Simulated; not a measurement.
# La_Hf in HfO2 (P2_1/c), charge −1, part 2 of 2

How does the lattice of HfO2 (P2_1/c) respond to La_Hf at charge −1, and which states lie at the filling edge? The model is a cell of 96 host atoms with 1 Hf taken out and 1 La put in.

Plane-wave PAW DFT, r2SCAN; relaxation and single points of a defect supercell at fixed charge in a uniform background.

So far: Starting point; Relaxation, r2SCAN.

### Step 3. Single point

Level of this step: plane-wave PAW DFT, r2SCAN; single point of a charged defect supercell on the structure relaxed with r2SCAN; PAW set soft_1.

Defect states can disperse in a cell of this size, so the energy is taken again at a 2×2×2 shifted mesh, on the relaxed structure. This run also reports how far each state near the gap is spread.

The sampling is now a 2×2×2 shifted mesh.

File qm1.point/input.yaml:

```yaml
crystal:
  checkpoint: "../qm1.relax.run"
  host: checkpoint
total_charge: -1
basis:
  ecutwfc: 500
  xc_grid: 2
hamiltonian:
  xc: r2scan
  pseudopotentials: { kind: paw, paw: { folder: soft_1 } }
kpoints:
  mp_grid: { grid: [2, 2, 2], shift: [0.5, 0.5, 0.5] }
scf:
  occupations: { method: fermi_dirac, width: 0.01 }
  max_iter: 60
output:
  forces: true
  eigenvalues: true
  charged_corrections:
    epsilon: [[5.04, 0.0, 0.14], [0.0, 5.07, 0.0], [0.14, 0.0, 4.75]]
    static_epsilon: [[20.65, 0.0, 1.35], [0.0, 18.84, 0.0], [1.35, 0.0, 15.26]]
    defect_position: [0.638089, 0.520914, 0.604131]
  eigenstates: { localisation: true }
  populations: true
  band_densities: [{ bands: [v1, v1] }, { bands: [c1, c1] }]
  write_density: true
  write_potential: true
  volumetric_format: npy
checkpoint:
  read: "../qm1.relax.run"
  write: "../qm1.point.run"
  compress: false
  write_wavefunctions: false
  write_every: 100000
```

Launch:

```bash
$ dft run input.yaml --threads 10 --pin off --max-ram 37683MiB --backend cuda --events-out ev --progress --plain --runs-dir out
```

Numbers of over 12 decimals in the logs are rounded to 6 here.

Log:

```text
[...]
crystal.checkpoint: the structure is that of <dir>, a `relax` run, at its step 6: its result, under r2scan at a charge of -1 e; 96 atoms read, 0 with a starting moment; crystal.structure_sha256 for this input is
La: projections on atomic orbitals take those of the free atom [Kr 4d10] 4f0 5s2 5p6 5d1 6s2, of charge +0.00 (hamiltonian.pseudopotentials.projection_atoms); the dataset's partial waves leave at most 1.9e-5 of an orbital's norm unspanned inside its sphere
[...]
GPU FFT provider: cuFFT
GPU libraries: cuBLAS 13.8.2, cuFFT 12.4.0, cuSOLVER 12.3.4
Crystal: 96 atoms, lattice volume = 1107.655 Å³
Basis set: ecut = 500 eV, 28081 PW (Γ), exchange–correlation on 150×160×160 points (8 copies of the dense FFT grid, shifted against one another)
Bands: 722, of which v1, the nominal top of the filled ones, is band 601 counted from 1 (600 counted from 0)
Symmetry: 1 space group operations
[...]
k-points: 4 of 8 (time reversal used)
[...]
Stability of the state it starts from, as read at its close in the unpolarized treatment: not read negative (Ritz values of 1 − χ₀K, real part plus size of imaginary part, from 1.1 to 1.7, by its mixing steps under no symmetry)
[...]
GPU buffer pool allocated for 480000 grid points (all kernels)
[...]
SCF iter   4: F=-530583.151990 eV  HF=-530583.151990 eV  |F-HF|=1.51e-8  |Δ(HF+E_count)|=   4.07e-9  Δρ=1.78e-6  dr2=2.40e-8  dr2_τ=2.05e-9  ethr=8.32e-12  ⟨swp⟩=11.0  Hψ=30796  notcnv=0
SCF 1 converged in 4 iterations: F = -530583.151990 eV  dr2 = 2.40e-8
[...]
SCF converged after 4 iterations
Free energy (F): -530583.151990 eV
[...]
Internal energy: -530583.151990 eV  (E = F + TS)
E sigma→0 (E₀):  -530583.151990 eV
Fermi energy:    14.939849 eV
[...]
--- Forces (eV/Å), atoms counted from 1 ---
  atom   1  Hf     0.00379572    -0.00271013    -0.00315888
  atom   2  Hf    -0.00182691    -0.00018472    -0.00234551
  [... 19 atoms left out ...]
  atom  22  O      0.00474997     0.00237513    -0.00030273
  [... 30 atoms left out ...]
  atom  53  O     -0.00181772     0.00437214    -0.00387758
  [... 14 atoms left out ...]
  atom  68  O     -0.00188923     0.00230687     0.00324409
  [... 15 atoms left out ...]
  atom  84  O     -0.00099087     0.00395731     0.00017735
  [... 2 atoms left out ...]
  atom  87  Hf    -0.00079755     0.00178187     0.00357273
  atom  88  La    -0.00076641    -0.00184145     0.00339160
  [... 1 atom left out ...]
  atom  90  O      0.00105915    -0.00013055    -0.00584325
  atom  91  O      0.00058733    -0.00386514     0.00289364
  [... 1 atom left out ...]
  atom  93  O      0.00382106    -0.00050334    -0.00062902
  [... 3 atoms left out ...]
  max |Σ_I F_I| component: 1.41e-3 eV/Å
[...]
F Makov-Payne    = n/a  (the rows are of the electrons' constant alone; dft place-levels tells what screens the charge)
[...]
--- Band table (eV) ---
[...]
[... further k-points left out ...]
--- Löwdin populations: 96 sites ---
  site symbol       q [e]
     0     Hf     24.5222
     1     Hf     24.5230
  [... 19 atoms left out ...]
    21      O      6.5949
  [... 30 atoms left out ...]
    52      O      6.6646
  [... 14 atoms left out ...]
    67      O      6.6443
  [... 15 atoms left out ...]
    83      O      6.6372
  [... 2 atoms left out ...]
    86     Hf     24.4962
    87     La     10.2789
  [... 1 atom left out ...]
    89      O      6.6822
    90      O      6.6813
  [... 1 atom left out ...]
    92      O      6.6009
  [... 3 atoms left out ...]
  spilling = 0.002702 (of n_electrons = 1202.000000)
--- Band densities, each state counted as filled ---
  window                                       electrons  max residual (eV)  cut levels
  bands: [v1, v1]                               2.000000             1.8e-9           0
  bands: [c1, c1]                               2.000000             7.7e-5           0
```

The job ended after 13 s (1 × NVIDIA H100 80GB HBM3 with 10 threads of AMD EPYC 7R13 (Zen 3), shared host; peak memory 4 GiB; 64 s of CPU time).

Under r2SCAN at a 2×2×2 shifted mesh the largest force component on this structure is 0.01 eV/Å.

States next to the filling edge at the first k-point, on the run's own zero (eigenstates.tsv). The participation number counts the atoms that a state is spread over, of 96; bands count from 0.

| spin | band | energy (eV) | occupation | participation | largest share on | share |
| --- | --- | --- | --- | --- | --- | --- |
| both | 595 | 12.235 | 2.00 | 54.5 | O93 | 0.04 |
| both | 596 | 12.302 | 2.00 | 25.2 | O93 | 0.14 |
| both | 597 | 12.361 | 2.00 | 24.8 | O68 | 0.09 |
| both | 598 | 12.456 | 2.00 | 27.3 | O84 | 0.10 |
| both | 599 | 12.492 | 2.00 | 29.9 | O71 | 0.08 |
| both | 600 | 12.549 | 2.00 | 19.4 | O22 | 0.15 |
| both | 601 | 17.384 | 0.00 | 57.2 | Hf28 | 0.04 |
| both | 602 | 17.462 | 0.00 | 58.2 | Hf2 | 0.04 |
| both | 603 | 17.608 | 0.00 | 62.1 | Hf2 | 0.04 |
| both | 604 | 17.708 | 0.00 | 49.7 | Hf52 | 0.05 |
| both | 605 | 17.753 | 0.00 | 52.2 | Hf37 | 0.05 |

Under r2SCAN at the first k-point of a 2×2×2 shifted mesh, the highest filled state is spread over 19 of 96 atoms, and the lowest empty one, 4.83 eV above it, is spread over 57 of 96 atoms.

Valence electrons by atom (Löwdin), nearest atoms first, with the excess over far atoms of the same element, which can also hold differences between inequivalent host sites (the log counts sites from 0):

| atom | distance from the centre (Å) | electrons | excess |
| --- | --- | --- | --- |
| La88 | 0.12 | 10.279 | - |
| O93 | 2.23 | 6.601 | -0.105 |
| O22 | 2.32 | 6.595 | -0.111 |
| O91 | 2.32 | 6.681 | -0.024 |
| O84 | 2.35 | 6.637 | -0.068 |
| O68 | 2.39 | 6.644 | -0.061 |
| O90 | 2.40 | 6.682 | -0.023 |
| O53 | 2.43 | 6.665 | -0.041 |

Smooth density of the highest filled band in the ab plane at fractional z = 0.604, through the centre, with atoms of Hf and O and La within 0.45 Å of it.

Ten steps, logarithmic in the rise over the least value, from '0' (0.00 Å⁻³) to '9' (0.23 Å⁻³), each cell a mean:
```
10000000001356300000000000133
10000000000256421000000000244
10000000000014531000000000011
00000000000012210000000000000
00000000000000000000000000000
00000000000000111000000000000
11100000000000222100000000000
12100000000000111000000000000
01000000000000000000000000000
00000000000000001112100000000
00000000000000024423320000000
00000000001101115543542000122
10000000013436641342331002455
32000000025769962232000002476
42000000015658863010000001234
21000001002313431000000000002
00000001100000100000000000000
00000000000000011000000000000
11100000000000233100000000000
11100000000000233100000000000
00000000000000010000000000000
00000000000000000000000000000
00000000000000000000000000000
00000000000122100000000000000
```
Columns run along a (10.2 Å), rows up along b (10.4 Å). Atoms in or near the plane, at fractional coordinates: Hf at (0.36, 0.27), Hf at (0.14, 0.02), O at (0.43, 0.42), Hf at (0.36, 0.77), Hf at (0.14, 0.52), O at (0.46, 0.93), Hf at (0.87, 0.27), Hf at (0.64, 0.02), O at (0.96, 0.42), Hf at (0.86, 0.77), La at (0.63, 0.51), O at (0.96, 0.92).

Smooth density of the lowest empty band in the ab plane at fractional z = 0.604, through the centre, with atoms of Hf and O and La within 0.45 Å of it.

Ten steps, logarithmic in the rise over the least value, from '0' (0.04 × 1e-3 Å⁻³) to '9' (9.44 × 1e-3 Å⁻³), each cell a mean:
```
54699787654235434797776553224
43799645665346425897445665445
33566414677423224665225676434
10244313688544102343214797443
30023334567786300234455588876
41023456765886310235678867886
31135556666643211245678867644
21356654357641011356665467631
11368763145430000466653245420
34579852012211111467631022201
57887654210002344566422111002
57878997520023456787764321013
33588776531245345565555432134
33688644443355223454234454345
23566423565312223454213566324
10233213687423323344323687444
30023345577676422234556677776
41024568867776431245678867886
31135677866643330246677757654
21356665446640120366665467631
11478863135430001578752245420
45589851123210244699731233201
68988765432001478888654321003
68988998643102578888986532014
```
Columns run along a (10.2 Å), rows up along b (10.4 Å). Atoms in or near the plane, at fractional coordinates: Hf at (0.36, 0.27), Hf at (0.14, 0.02), O at (0.43, 0.42), Hf at (0.36, 0.77), Hf at (0.14, 0.52), O at (0.46, 0.93), Hf at (0.87, 0.27), Hf at (0.64, 0.02), O at (0.96, 0.42), Hf at (0.86, 0.77), La at (0.63, 0.51), O at (0.96, 0.92).

Electrostatic potential energy in the ab plane at fractional z = 0.604, through the centre, with atoms of Hf and O and La within 0.45 Å of it. With pseudopotentials it is smooth inside the atoms' cores, unlike the true potential.

Ten even steps from '0' (-21 eV) to '9' (19 eV), each cell a mean:
```
66200047899952364100268999964
17644578899710057544688999600
38888888877741289888888877610
89999998643467899999987533567
99999987300037999999985100158
99999986200026999999974000048
99999987521257889999986300268
77999988766688879999988755689
88877788888999998777888888999
97521368999999986322578999999
85112026899999861010158999999
84024116899999850162047999999
56200047899855762010158999853
17644578999400486322578999600
38988888887511698777888887620
99999998643467999999988643567
99999987300047999999986200158
99999986200026999999985100037
99999987410147889999986310258
77999988755678867999988755688
88877788888899988777888888899
97522368999999986322478999999
85111037899999973011158999999
84024026899999862032047999999
```
Columns run along a (10.2 Å; values clipped at the 3rd and 97th percentile), rows up along b (10.4 Å). Atoms in or near the plane, at fractional coordinates: Hf at (0.36, 0.27), Hf at (0.14, 0.02), O at (0.43, 0.42), Hf at (0.36, 0.77), Hf at (0.14, 0.52), O at (0.46, 0.93), Hf at (0.87, 0.27), Hf at (0.64, 0.02), O at (0.96, 0.42), Hf at (0.86, 0.77), La at (0.63, 0.51), O at (0.96, 0.92).

From the caveats of place-levels on the r2SCAN run of this state at a 2×2×2 shifted mesh, each cut to its opening words:

- charge −1: it parts from the run at its places by a charge that spreads by about 4.4 Å along one vector (1.7 Å or more is wide), by its potential at epsilon [[5.04, 0, [...]
- charge −1: its displacements don't fall off away from the defect: farther atoms stand 0.023 Å off the host's places

### Step 4. Summary of results

| Property | Result |
| --- | --- |
| charge | −1 |
| total moment | none, the run has no spin polarisation |
| energy gained in the first finished relaxation of this state as set up | 5.38 eV, from the randomly displaced start |
| largest displacement from the ideal sites | 0.31 Å |
| neighbours of La88 | O 2.24, O 2.26, O 2.31, O 2.40, O 2.42, O 2.43, O 2.44 Å |
| move of La88 off its site | 0.12 Å |
| highest filled state at the first k-point | spread over 19 of 96 atoms |
| lowest empty state at the first k-point | 4.83 eV above it, spread over 57 of 96 atoms |

In words: At charge −1 the cell relaxes by 5.38 eV from its start (a figure that depends in part on that start) in its first finished relaxation; after the last one (r2SCAN) atoms stand up to 0.31 Å from the ideal sites; at the first k-point the highest filled state is spread over 19 of 96 atoms and the lowest empty one lies 4.83 eV above it. place-levels (r2SCAN) holds charge −1 at 0 μB, and puts (0/−1) at 0.19 eV above the valence top, with a gap of 4.60 eV. The energy fell by 5.375 eV from the randomly displaced start; against the sites as typed, O22 ends farthest off, by 0.31 Å, once the mean shift is taken out. Against a neutral run at the same places, place-levels reads the difference in charge as wide (4.35 Å where it is widest against the cell, wide from 1.75 Å); the carrier so read can be that of either run. Limits: r2SCAN makes the gap too small and tends to spread out bound carriers; spin–orbit coupling, which can matter with heavy atoms, is left out.

[Logs are printed without paths, hosts, clocks, repeated set-up lines and the standing remarks that a program may print on its own settings, such as how far it seeks lower states.]

[Hosts, paths, dates, database ids (printed as entryN), source tags and the programs' standing remarks are cut or masked in the printed files.]

[A defect's name tells the site on which it was built; relaxed atoms can leave that site.]

[For some hosts the program warned that the k-mesh of the response run may be too coarse for force constants and the static dielectric constant; such warnings are not shown here.]
